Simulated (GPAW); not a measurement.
A computed O K-edge spectrum of one site in a crystal of Br, O and Y, with its zero at a photon energy of about 527.2 eV (raw 536.0 eV, less 8.8 eV of added terms; LDA puts this hole about 4 eV below PBE, itself good to a few eV). Method: GPAW, LDA, full core hole (charged cell) in a small cell, dipole transitions, broadening that rises with energy.

Energy from the lowest empty level; intensity scaled to a mean of 1 over the first 20 eV:

| E (eV) | intensity |
| --- | --- |
| -2.0 | 0.00 |
| -1.5 | 0.00 |
| -1.0 | 0.01 |
| -0.5 | 0.14 |
| 0.0 | 0.89 |
| 0.5 | 1.58 |
| 1.0 | 1.65 |
| 1.5 | 1.71 |
| 2.0 | 2.18 |
| 2.5 | 3.01 |
| 3.0 | 2.07 |
| 3.5 | 0.98 |
| 4.0 | 0.69 |
| 4.5 | 0.54 |
| 5.0 | 0.64 |
| 5.5 | 0.74 |
| 6.0 | 0.62 |
| 6.5 | 0.67 |
| 7.0 | 0.78 |
| 7.5 | 0.96 |
| 8.0 | 1.18 |
| 8.5 | 1.24 |
| 9.0 | 1.20 |
| 9.5 | 1.12 |
| 10.0 | 1.02 |
| 10.5 | 0.89 |
| 11.0 | 0.77 |
| 11.5 | 0.69 |
| 12.0 | 0.68 |
| 12.5 | 0.74 |
| 13.0 | 0.85 |
| 13.5 | 0.92 |
| 14.0 | 0.91 |
| 14.5 | 0.87 |
| 15.0 | 0.85 |
| 15.5 | 0.86 |
| 16.0 | 0.86 |
| 16.5 | 0.81 |
| 17.0 | 0.73 |
| 17.5 | 0.65 |
| 18.0 | 0.60 |
| 18.5 | 0.59 |
| 19.0 | 0.60 |
| 19.5 | 0.63 |
| 20.0 | 0.66 |
| 20.5 | 0.68 |
| 21.0 | 0.69 |
| 21.5 | 0.68 |
| 22.0 | 0.68 |
| 22.5 | 0.68 |
| 23.0 | 0.68 |
| 23.5 | 0.70 |
| 24.0 | 0.71 |
| 24.5 | 0.72 |
| 25.0 | 0.73 |
| 25.5 | 0.73 |
| 26.0 | 0.74 |
| 26.5 | 0.76 |
| 27.0 | 0.79 |
| 27.5 | 0.83 |
| 28.0 | 0.87 |
| 28.5 | 0.90 |
| 29.0 | 0.93 |
| 29.5 | 0.94 |
| 30.0 | 0.96 |
| 30.5 | 0.97 |
| 31.0 | 0.98 |
| 31.5 | 0.99 |
| 32.0 | 1.00 |

**Question.** Which coordination does this site have?

A K edge sees empty p states; the first features are O p mixed into the empty d states of the Y neighbours, and the broad ones above probably into the cations' higher empty bands. It is atom 5 of YBrO (P4/nmm), with 4 Y at 2.23 Å (distorted tetrahedral, site symmetry -4m2). Its main maxima below 24 eV lie at 2.5 eV (3.01), 5.4 eV (0.75), 8.4 eV (1.24) and 13.7 eV (0.92). A near-edge spectrum doesn't fix the structure by itself; it is matched against candidates. The mesh is coarse (0.45 Å⁻¹ between points), so small maxima may be mesh ripples. The structure is a computed Materials Project entry and may be a hypothetical form.

What the underlying runs cost (GPAW, LDA, YBrO, cutoff 500 eV), all on 4 MPI ranks of Arm Neoverse V2, shared host:

| run | atoms | k-mesh | spectrum's k-mesh | empty bands | core hole | wall time |
| --- | --- | --- | --- | --- | --- | --- |
| SCF | 6 | 7×7×3 | – | – | – | 10 s |
| core-level spectrum | 24 | 2×2×2 | 2×2×2 | 345 | FCH | 13 min |

[Hosts, paths, dates, database ids (printed as entryN), source tags and the programs' standing remarks are cut or masked in the printed files.]

[Lists of maxima count a maximum above −3 eV only where it reaches 4 % of the highest in the window and stands out from its surroundings by 2 % of it (1.5 % where it reaches 55 %); shoulders and weaker maxima are passed over, and of the rest the first, up to two pre-edge ones and the few strongest are named.]
